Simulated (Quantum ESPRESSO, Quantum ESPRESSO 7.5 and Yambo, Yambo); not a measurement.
# CdTe (F-43m): Bethe-Salpeter spectra with Yambo

How far does the k mesh set the exciton binding of CdTe (F-43m)?

Calculated with Quantum ESPRESSO 7.5 and Yambo 5.3.0; PBE and many-body steps on it, plane waves.

This is a report of a sequence of runs, with most program output left out.

### 1. Set-up

Symmetry: F-43m, No. 216, cubic system. Conventional cell: a = 6.480 Å, b = 6.480 Å, c = 6.480 Å, α = 90.00°, β = 90.00°, γ = 90.00°. Nearest to Cd lie 4 Te at 2.81 Å. Nearest to Te lie 4 Cd at 2.81 Å. Farther neighbours and most contacts between anions are not listed.

The cell and positions come from the Crystallography Open Database and are kept as given unless a step says otherwise. Spin-orbit coupling is left out unless a step names it.

### 2. Empty states on the mesh, 4×4×4 mesh, 122 bands

This step: Quantum ESPRESSO 7.5; DFT, PBE, plane waves, norm-conserving pseudopotentials.

The sums over transitions need many empty states on a uniform mesh; this step solves for them.

Contents of pw.in:

```
&control
  calculation = 'nscf'
  prefix = 'x'
  outdir = 'o'
  pseudo_dir = 'pseudo'
/
&system
  ibrav = 0
  nat = 2
  ntyp = 2
  ecutwfc = 94.0
  nbnd = 122
  force_symmorphic = .true.
/
&electrons
  conv_thr = 1e-9
  electron_maxstep = 80
  diago_full_acc = .true.
  diago_thr_init = 5e-6
/
ATOMIC_SPECIES
  Cd 112.41 Cd.upf
  Te 127.6 Te.upf
CELL_PARAMETERS angstrom
  0.0000000000 3.2400000000 3.2400000000
  3.2400000000 0.0000000000 3.2400000000
  3.2400000000 3.2400000000 0.0000000000
ATOMIC_POSITIONS crystal
  Cd 0.0000000000 0.0000000000 0.0000000000
  Te 0.2500000000 0.2500000000 0.2500000000
K_POINTS automatic
  4 4 4 0 0 0
```

Run with:

```console
$ OMP_NUM_THREADS=1 mpirun -n 4 pw.x -nk 4 -in pw.in > pw.out
```

Run time: 21 s. Hardware: 4 MPI ranks of Arm Neoverse V1, shared host; peak memory 0.53 GiB; 84 s of CPU time.

This step gave:

```
gap                                                           : 0.7705 eV
k of the valence top                                          : 0, 0, 0
k of the conduction bottom                                    : 0, 0, 0
least direct gap                                              : 0.7705 eV
k points computed                                             : 8
lowest point of the top converged band, above the valence top : 65.9721 eV
```

On this mesh the gap is 0.770 eV.

The density comes from a self-consistent run that is not shown.

### 3. Conversion and set-up

This step: Yambo 5.3.0; conversion and set-up on PBE, plane waves, norm-conserving pseudopotentials.

The states are converted to the many-body program's format and the q mesh is built.

Run with:

```console
$ (cd o/x.save; p2y > p2y.log; mv SAVE ../..); yambo > setup.log
```

### 4. Screening and self-energy, 4×4×4 mesh, 122 bands, screening to 149.7 eV

Now the one-shot GW correction: screening in the RPA, then the self-energy of the levels asked for.

This step: G0W0 on PBE, plane waves, norm-conserving pseudopotentials.

Contents of gw1.in:

```
HF_and_locXC
gw0
dyson
ppa
em1d
rim_cut
RandQpts= 1000000
RandGvec= 1 RL
EXXRLvcs= 94 Ry
VXCRLvcs= 376 Ry
Chimod= "HARTREE"
% BndsRnXp
 1 | 122 |
%
NGsBlkXp= 11 Ry
% LongDrXp
 1 | 1 | 1 |
%
% GbndRnge
 1 | 122 |
%
DysSolver= "n"
ExtendOut
PPAPntXp= 27.21138 eV
% QPkrange
 1 | 1 | 21 | 24 |
%
```

Run with:

```console
$ OMP_NUM_THREADS=1 mpirun -n 4 yambo -F gw1.in -J gw1 -C gw1 > gw1.log
```

Numbers from this step:

```yaml
g0w0_gap_on_the_points_computed: 1.533 eV
starting_gap_on_the_mesh: 0.7705 eV
k_of_the_valence_top: 0, 0, 0
k_of_the_conduction_bottom: 0, 0, 0
least_direct_g0w0_gap_on_the_computed_points: 1.533 eV
```

The gap on the mesh goes from 0.77 eV to 1.53 eV, a correction of +0.76 eV.

The gap opens by 0.762 eV; the next steps shift the empty bands rigidly by 0.762 eV.

### 5. Empty states on the mesh, 4×4×4 mesh, 37 bands

This step: Quantum ESPRESSO 7.5; DFT, PBE, plane waves, norm-conserving pseudopotentials.

Edit pw.in of step 2 so:

```diff
@@ -11,3 +11,3 @@
   ecutwfc = 94.0
-  nbnd = 122
+  nbnd = 37
   force_symmorphic = .true.
```

Run with:

```console
$ OMP_NUM_THREADS=1 mpirun -n 4 pw.x -nk 4 -in pw.in > pw.out
```

Elapsed: 3.9 s, on 4 MPI ranks; peak memory 0.33 GiB.

Numbers from this step:

```yaml
gap: 0.7705 eV
k_of_the_valence_top: 0, 0, 0
k_of_the_conduction_bottom: 0, 0, 0
least_direct_gap: 0.7705 eV
k_points_computed: 8
lowest_point_of_the_top_converged_band_above_the_valence_top: 16.06 eV
```

On this mesh the gap is 0.770 eV.

### 6. Conversion and set-up

This step: Yambo 5.3.0; conversion and set-up on PBE, plane waves, norm-conserving pseudopotentials.

Run with:

```console
$ (cd o/x.save; p2y > p2y.log; mv SAVE ../..); yambo > setup.log
```

### 7. Excitons

Light makes an electron and a hole together. The Bethe-Salpeter equation adds their screened attraction and their exchange, in a window of bands around the gap.

This step: Bethe-Salpeter equation on PBE with a scissors shift, plane waves, norm-conserving pseudopotentials.

Contents of bse3.in:

```
optics
bss
bse
em1s
dipoles
rim_cut
RandQpts= 1000000
RandGvec= 1 RL
Chimod= "HARTREE"
BSKmod= "SEX"
BSEmod= "resonant"
BSSmod= "d"
BSENGexx= 20 Ry
BSENGBlk= 4 Ry
% BSEQptR
 1 | 1 |
%
% BSEBands
 20 | 23 |
%
% BEnRange
 0 | 4 | eV
%
% BDmRange
 0.1 | 0.1 | eV
%
BEnSteps= 81
% BLongDir
 1 | 0 | 0 |
%
% BndsRnXs
 14 | 37 |
%
NGsBlkXs= 4 Ry
% LongDrXs
 1 | 1 | 1 |
%
% KfnQP_E
 0.762 | 1.0 | 1.0 |
%
WRbsWF
FFTGvecs= 42 Ry
```

Run with:

```console
$ OMP_NUM_THREADS=1 mpirun -n 4 yambo -F bse3.in -J bse3 -C bse3 > bse3.log
```

Numbers from this step:

```yaml
transitions_in_the_window: 192
direct_gap_of_the_transition_levels: 1.532 eV
lowest_state: 1.448 eV
first_strong_exciton_over_a_fiftieth_of_the_strongest_listed: 1.448 eV
binding_of_the_lowest_state_below_the_direct_gap: 0.08482 eV
coulomb_term_of_one_mesh_cell: 0.1023 eV
```

The binding is 0.83 times the screened Coulomb term of one mesh cell (0.10 eV), so it is not shown settled.

The lowest state lies at 1.448 eV, 0.085 eV under the direct gap.

Lines within 3 meV are set at the lowest of them, and the highest group, which the list may cut short, is left out. Exciton lines, with heights relative to the strongest:

| position (eV) | lines merged | strength, relative |
| --- | --- | --- |
| 1.448 | 3 | 100 |
| 3.003 | 3 | 74 |
| 3.076 | 3 | 0.0 |
| 3.099 | 2 | 0.0 |
| 3.121 | 5 | 0.0 |
| 3.126 | 3 | 0.5 |
| 3.296 | 3 | 7.0 |

Field along x; broadening 0.1 eV; transition window only. Limits: finite bands, cutoff and mesh; no spin-orbit coupling; exciton not shown settled in the k mesh. ε₂ against photon energy; read off at these points:

| photon energy (eV) | BSE | no electron-hole interaction |
| --- | --- | --- |
| 0.00 | 0.425 | 0.343 |
| 0.15 | 0.516 | 0.410 |
| 0.30 | 0.643 | 0.501 |
| 0.40 | 0.757 | 0.582 |
| 0.55 | 1.00 | 0.749 |
| 0.70 | 1.40 | 1.01 |
| 0.85 | 2.10 | 1.45 |
| 0.95 | 2.94 | 1.94 |
| 1.10 | 5.65 | 3.34 |
| 1.25 | 14.8 | 7.15 |
| 1.40 | 58.4 | 22.9 |
| 1.45 | 71.9 | 37.5 |
| 1.50 | 56.8 | 56.9 |
| 1.65 | 14.5 | 26.6 |
| 1.80 | 5.80 | 8.00 |
| 1.95 | 3.30 | 3.80 |
| 2.05 | 2.60 | 2.71 |
| 2.20 | 2.18 | 1.97 |
| 2.35 | 2.23 | 1.71 |
| 2.50 | 2.84 | 1.78 |
| 2.60 | 3.83 | 2.02 |
| 2.75 | 7.89 | 2.89 |
| 2.90 | 26.5 | 5.39 |
| 3.00 | 54.0 | 10.2 |
| 3.05 | 44.8 | 15.5 |
| 3.15 | 19.2 | 37.1 |
| 3.30 | 10.9 | 29.2 |
| 3.45 | 4.52 | 14.8 |
| 3.60 | 2.50 | 5.12 |
| 3.70 | 1.98 | 3.28 |
| 3.85 | 1.68 | 2.16 |
| 4.00 | 1.74 | 1.79 |

### 8. Triplet (no exchange term)

bse4.in, as its differences from bse3.in of step 7:

```diff
@@ -12,3 +12,3 @@
 BSSmod= "d"
-BSENGexx= 20 Ry
+BSENGexx= 1 RL
 BSENGBlk= 4 Ry
```

Run with:

```console
$ OMP_NUM_THREADS=1 mpirun -n 4 yambo -F bse4.in -J bse4,bse3_W -C bse4 > bse4.log
```

The lowest triplet lies at 1.433 eV; without spin-orbit coupling triplets are dark, so no spectrum is read.

### 9. Empty states on the mesh, 6×6×6 mesh, 37 bands

This step: Quantum ESPRESSO 7.5; DFT, PBE, plane waves, norm-conserving pseudopotentials.

Edit pw.in of step 5 so:

```diff
@@ -31,2 +31,2 @@
 K_POINTS automatic
-  4 4 4 0 0 0
+  6 6 6 0 0 0
```

Run with:

```console
$ OMP_NUM_THREADS=1 mpirun -n 4 pw.x -nk 4 -in pw.in > pw.out
```

Elapsed: 7.3 s, on 4 MPI ranks; peak memory 0.33 GiB.

This step gave:

```
gap                                                           : 0.7705 eV
k of the valence top                                          : 0, 0, 0
k of the conduction bottom                                    : 0, 0, 0
least direct gap                                              : 0.7705 eV
k points computed                                             : 16
lowest point of the top converged band, above the valence top : 16.06 eV
```

On this mesh the gap is 0.770 eV.

### 10. Conversion and set-up

This step: Yambo 5.3.0; conversion and set-up on PBE, plane waves, norm-conserving pseudopotentials.

Run with:

```console
$ (cd o/x.save; p2y > p2y.log; mv SAVE ../..); yambo > setup.log
```

### 11. k mesh (6×6×6)

This step: Bethe-Salpeter equation on PBE with a scissors shift, plane waves, norm-conserving pseudopotentials.

bse6.in, as its differences from bse4.in of step 8:

```diff
@@ -12,3 +12,3 @@
 BSSmod= "d"
-BSENGexx= 1 RL
+BSENGexx= 20 Ry
 BSENGBlk= 4 Ry
```

Run with:

```console
$ OMP_NUM_THREADS=1 mpirun -n 4 yambo -F bse6.in -J bse6 -C bse6 > bse6.log
```

This step gave:

- transitions in the window: 648
- direct gap of the transition levels: 1.532 eV
- lowest state: 1.418 eV
- first strong exciton (over a fiftieth of the strongest listed): 1.418 eV
- binding of the lowest state below the direct gap: 0.1141 eV
- Coulomb term of one mesh cell: 0.1334 eV

The binding is 0.86 times the screened Coulomb term of one mesh cell (0.13 eV), so it is not shown settled.

The lowest state lies at 1.418 eV, 0.114 eV under the direct gap.

### 12. Triplet (no exchange term)

bse7.in, as its differences from bse6.in of step 11:

```diff
@@ -12,3 +12,3 @@
 BSSmod= "d"
-BSENGexx= 20 Ry
+BSENGexx= 1 RL
 BSENGBlk= 4 Ry
```

Run with:

```console
$ OMP_NUM_THREADS=1 mpirun -n 4 yambo -F bse7.in -J bse7,bse6_W -C bse7 > bse7.log
```

The lowest triplet lies at 1.414 eV; without spin-orbit coupling triplets are dark, so no spectrum is read.

### 13. Empty states on the mesh, 8×8×8 mesh, 37 bands

This step: Quantum ESPRESSO 7.5; DFT, PBE, plane waves, norm-conserving pseudopotentials.

Edit pw.in of step 9 so:

```diff
@@ -31,2 +31,2 @@
 K_POINTS automatic
-  6 6 6 0 0 0
+  8 8 8 0 0 0
```

Run with:

```console
$ OMP_NUM_THREADS=1 mpirun -n 4 pw.x -nk 4 -in pw.in > pw.out
```

Run time: 13 s. Hardware: 4 MPI ranks; peak memory 0.33 GiB.

This step gave:

```yaml
gap: 0.7705 eV
k_of_the_valence_top: 0, 0, 0
k_of_the_conduction_bottom: 0, 0, 0
least_direct_gap: 0.7705 eV
k_points_computed: 29
lowest_point_of_the_top_converged_band_above_the_valence_top: 16.06 eV
```

On this mesh the gap is 0.770 eV.

### 14. Conversion and set-up

This step: Yambo 5.3.0; conversion and set-up on PBE, plane waves, norm-conserving pseudopotentials.

Run with:

```console
$ (cd o/x.save; p2y > p2y.log; mv SAVE ../..); yambo > setup.log
```

### 15. k mesh (8×8×8)

This step: Bethe-Salpeter equation on PBE with a scissors shift, plane waves, norm-conserving pseudopotentials.

bse9.in, as its differences from bse7.in of step 12:

```diff
@@ -12,3 +12,3 @@
 BSSmod= "d"
-BSENGexx= 1 RL
+BSENGexx= 20 Ry
 BSENGBlk= 4 Ry
```

Run with:

```console
$ OMP_NUM_THREADS=1 mpirun -n 4 yambo -F bse9.in -J bse9 -C bse9 > bse9.log
```

This step gave:

- transitions in the window: 1536
- direct gap of the transition levels: 1.532 eV
- lowest state: 1.420 eV
- first strong exciton (over a fiftieth of the strongest listed): 1.420 eV
- binding of the lowest state below the direct gap: 0.1126 eV
- Coulomb term of one mesh cell: 0.1303 eV

The binding is 0.86 times the screened Coulomb term of one mesh cell (0.13 eV), so it is not shown settled.

The lowest state lies at 1.420 eV, 0.113 eV under the direct gap.

### 16. Triplet (no exchange term)

bse10.in, as its differences from bse9.in of step 15:

```diff
@@ -12,3 +12,3 @@
 BSSmod= "d"
-BSENGexx= 20 Ry
+BSENGexx= 1 RL
 BSENGBlk= 4 Ry
```

Run with:

```console
$ OMP_NUM_THREADS=1 mpirun -n 4 yambo -F bse10.in -J bse10,bse9_W -C bse10 > bse10.log
```

The lowest triplet lies at 1.418 eV; without spin-orbit coupling triplets are dark, so no spectrum is read.

### 17. Empty states on the mesh, 10×10×10 mesh, 37 bands

This step: Quantum ESPRESSO 7.5; DFT, PBE, plane waves, norm-conserving pseudopotentials.

Edit pw.in of step 13 so:

```diff
@@ -31,2 +31,2 @@
 K_POINTS automatic
-  8 8 8 0 0 0
+  10 10 10 0 0 0
```

Run with:

```console
$ OMP_NUM_THREADS=1 mpirun -n 4 pw.x -nk 4 -in pw.in > pw.out
```

The job ended after 19 s (4 MPI ranks; peak memory 0.33 GiB; 75 s of CPU time).

Numbers from this step:

| Property | Result |
| --- | --- |
| gap | 0.7705 eV |
| k of the valence top | 0, 0, 0 |
| k of the conduction bottom | 0, 0, 0 |
| least direct gap | 0.7705 eV |
| k points computed | 47 |
| lowest point of the top converged band, above the valence top | 16.06 eV |

On this mesh the gap is 0.770 eV.

### 18. Conversion and set-up

This step: Yambo 5.3.0; conversion and set-up on PBE, plane waves, norm-conserving pseudopotentials.

Run with:

```console
$ (cd o/x.save; p2y > p2y.log; mv SAVE ../..); yambo > setup.log
```

### 19. k mesh (10×10×10)

This step: Bethe-Salpeter equation on PBE with a scissors shift, plane waves, norm-conserving pseudopotentials.

bse12.in, as its differences from bse10.in of step 16:

```diff
@@ -12,3 +12,3 @@
 BSSmod= "d"
-BSENGexx= 1 RL
+BSENGexx= 20 Ry
 BSENGBlk= 4 Ry
```

Run with:

```console
$ OMP_NUM_THREADS=1 mpirun -n 4 yambo -F bse12.in -J bse12 -C bse12 > bse12.log
```

This step gave:

| Property | Result |
| --- | --- |
| transitions in the window | 3000 |
| direct gap of the transition levels | 1.532 eV |
| lowest state | 1.432 eV |
| first strong exciton (over a fiftieth of the strongest listed) | 1.432 eV |
| binding of the lowest state below the direct gap | 0.1007 eV |
| Coulomb term of one mesh cell | 0.1157 eV |

The binding is 0.87 times the screened Coulomb term of one mesh cell (0.12 eV), so it is not shown settled.

The lowest state lies at 1.432 eV, 0.101 eV under the direct gap.

### 20. Triplet (no exchange term)

bse13.in, as its differences from bse12.in of step 19:

```diff
@@ -12,3 +12,3 @@
 BSSmod= "d"
-BSENGexx= 20 Ry
+BSENGexx= 1 RL
 BSENGBlk= 4 Ry
```

Run with:

```console
$ OMP_NUM_THREADS=1 mpirun -n 4 yambo -F bse13.in -J bse13,bse12_W -C bse13 > bse13.log
```

The lowest triplet lies at 1.431 eV; without spin-orbit coupling triplets are dark, so no spectrum is read.

### 21. Spectrum in a wider window

Contents of bse14.in:

```
optics
bss
bse
em1s
dipoles
rim_cut
RandQpts= 1000000
RandGvec= 1 RL
Chimod= "HARTREE"
BSKmod= "SEX"
BSEmod= "resonant"
BSSmod= "h"
BSENGexx= 20 Ry
BSENGBlk= 4 Ry
% BSEQptR
 1 | 1 |
%
% BSEBands
 20 | 27 |
%
% BEnRange
 0 | 7 | eV
%
% BDmRange
 0.1 | 0.1 | eV
%
BEnSteps= 141
% BLongDir
 1 | 0 | 0 |
%
% BndsRnXs
 14 | 37 |
%
NGsBlkXs= 4 Ry
% LongDrXs
 1 | 1 | 1 |
%
% KfnQP_E
 0.762 | 1.0 | 1.0 |
%
BSHayTrs= -0.02
FFTGvecs= 42 Ry
```

Run with:

```console
$ OMP_NUM_THREADS=1 mpirun -n 4 yambo -F bse14.in -J bse14,bse12_W -C bse14 > bse14.log
```

This step gave:

- transitions in the window: 15000
- direct gap of the transition levels: 1.532 eV

The ε₂ has structure finer than the step of the table below, so its rows give means over 0.2 eV, whole bins alone (the curve runs from 0 to 7 eV). Peaks (eV: height): BSE 1.45: 5.25, 2.20: 7.74, 3.15: 16.1, 3.75: 12.4, 4.95: 14.0, 6.35: 8.21; no electron-hole interaction 1.55: 4.12, 2.35: 4.51, 3.45: 8.56, 3.95: 10.5, 5.20: 15.9, 6.60: 9.78.

Field along x; broadening 0.1 eV; transition window only. Limits: finite bands, cutoff and mesh; no spin-orbit coupling; exciton not shown settled in the k mesh. Table of ε₂ by photon energy; means over each step:

| photon energy (eV) | BSE | no electron-hole interaction |
| --- | --- | --- |
| 0.2 | 0.138 | 0.0993 |
| 0.4 | 0.167 | 0.117 |
| 0.6 | 0.211 | 0.143 |
| 0.8 | 0.290 | 0.186 |
| 1.0 | 0.469 | 0.271 |
| 1.2 | 1.16 | 0.517 |
| 1.4 | 4.12 | 1.91 |
| 1.6 | 2.05 | 2.91 |
| 1.8 | 1.16 | 0.912 |
| 2.0 | 2.30 | 0.840 |
| 2.2 | 6.21 | 2.35 |
| 2.4 | 3.17 | 3.32 |
| 2.6 | 5.22 | 1.81 |
| 2.8 | 8.74 | 3.50 |
| 3.0 | 9.85 | 4.67 |
| 3.2 | 14.2 | 5.50 |
| 3.4 | 9.40 | 8.40 |
| 3.6 | 10.1 | 6.85 |
| 3.8 | 10.9 | 7.51 |
| 4.0 | 6.58 | 9.80 |
| 4.2 | 5.99 | 6.86 |
| 4.4 | 9.57 | 6.06 |
| 4.6 | 11.3 | 8.46 |
| 4.8 | 11.6 | 10.6 |
| 5.0 | 12.6 | 10.2 |
| 5.2 | 8.12 | 14.6 |
| 5.4 | 6.98 | 12.9 |
| 5.6 | 5.96 | 11.9 |
| 5.8 | 5.02 | 11.1 |
| 6.0 | 4.43 | 8.20 |
| 6.2 | 4.77 | 5.61 |
| 6.4 | 7.72 | 6.73 |
| 6.6 | 5.41 | 9.35 |
| 6.8 | 5.02 | 7.06 |

### 22. The runs together

| run | mesh | transitions | broadening (eV) | direct gap (eV) | lowest state (eV) | binding (eV) | mesh cell's term (eV) | tallest peak (eV) | height |
| --- | --- | --- | --- | --- | --- | --- | --- | --- | --- |
| excitons | 4×4×4 | 192 | 0.1 | 1.532 | 1.448 | 0.085 | 0.102 | 1.45 | 71.9 |
| triplet (no exchange term) | 4×4×4 | 192 | 0.1 | 1.532 | 1.433 | 0.099 | 0.102 | - | - |
| k mesh (6×6×6) | 6×6×6 | 648 | 0.1 | 1.532 | 1.418 | 0.114 | 0.133 | 1.40 | 20.9 |
| triplet (no exchange term) | 6×6×6 | 648 | 0.1 | 1.532 | 1.414 | 0.119 | 0.133 | - | - |
| k mesh (8×8×8) | 8×8×8 | 1536 | 0.1 | 1.532 | 1.420 | 0.113 | 0.130 | 3.05 | 18.4 |
| triplet (no exchange term) | 8×8×8 | 1536 | 0.1 | 1.532 | 1.418 | 0.115 | 0.130 | - | - |
| k mesh (10×10×10) | 10×10×10 | 3000 | 0.1 | 1.532 | 1.432 | 0.101 | 0.116 | 3.15 | 14.3 |
| triplet (no exchange term) | 10×10×10 | 3000 | 0.1 | 1.532 | 1.431 | 0.102 | 0.116 | - | - |
| spectrum in a wider window | 10×10×10 | 15000 | 0.1 | 1.532 | - | - | - | 3.15 | 16.1 |

### 23. Outcome

```yaml
excitons: lowest state 1.448 eV (not settled in the k mesh)
triplet_no_exchange_term: lowest state 1.433 eV (not settled in the k mesh)
k_mesh_6x6x6: lowest state 1.418 eV (not settled in the k mesh)
triplet_no_exchange_term: lowest state 1.414 eV (not settled in the k mesh)
k_mesh_8x8x8: lowest state 1.420 eV (not settled in the k mesh)
triplet_no_exchange_term: lowest state 1.418 eV (not settled in the k mesh)
k_mesh_10x10x10: lowest state 1.432 eV (not settled in the k mesh)
triplet_no_exchange_term: lowest state 1.431 eV (not settled in the k mesh)
spectrum_in_a_wider_window: tallest peak 3.1 eV
```

In words: On the 4×4×4 mesh the lowest exciton lies at 1.448 eV, 0.085 eV below the direct gap; one cell of the mesh carries a screened Coulomb term of 0.10 eV, so this binding is not shown settled. Between the two densest meshes the binding falls by 0.82 of the fall in the mesh cell's term (the screened Coulomb energy of a charge repeated on the supercell that the mesh stands for). The binding is still 0.9 times that term, so the mesh does not resolve the exciton and no limit can be drawn. Triplet (no exchange term), against «excitons (4×4×4)»: the lowest state moves by −0.015 eV (keys changed: BSENGexx). Triplets are dark. k mesh (6×6×6), against «excitons (4×4×4)»: the lowest state moves by −0.029 eV. Triplet (no exchange term), against «k mesh (6×6×6)»: the lowest state stays within 0.01 eV (keys changed: BSENGexx). Triplets are dark. k mesh (8×8×8), against «k mesh (6×6×6)»: the lowest state stays within 0.01 eV. Triplet (no exchange term), against «k mesh (8×8×8)»: the lowest state stays within 0.01 eV (keys changed: BSENGexx). Triplets are dark. k mesh (10×10×10), against «k mesh (8×8×8)»: the lowest state moves by +0.012 eV. Triplet (no exchange term), against «k mesh (10×10×10)»: the lowest state stays within 0.01 eV (keys changed: BSENGexx). Triplets are dark. Spectrum in a wider window, against «k mesh (10×10×10)»: the tallest peak stays (keys changed: BSEBands, BSSmod, BSHayTrs, BEnRange, BEnSteps and the band window). A rigid shift treats all transitions alike. In the G0W0 table the openings from the upper filled bands to the empty bands at the same k run from +0.66 to +0.76 eV (median +0.71), where the shift is +0.76 eV, so peaks stand off by such differences. Lines within a few meV of each other can be one level split by numerical noise, or distinct levels. Screening is static and electronic alone, and only transitions inside the band window count. The many-body steps are scalar-relativistic: spin-orbit coupling is not in them.

[Paths, hosts, dates, memory and timing lines, banners, echoed tables and standing remarks are left out of the program output.]

[Logs are printed without paths, hosts, clocks, repeated set-up lines and the standing remarks that a program may print on its own settings, such as how far it seeks lower states.]

[Runs of the session that timed out or met a known fault of the program may be left out.]

[Hosts, paths, dates, database ids (printed as entryN), source tags and the programs' standing remarks are cut or masked in the printed files.]
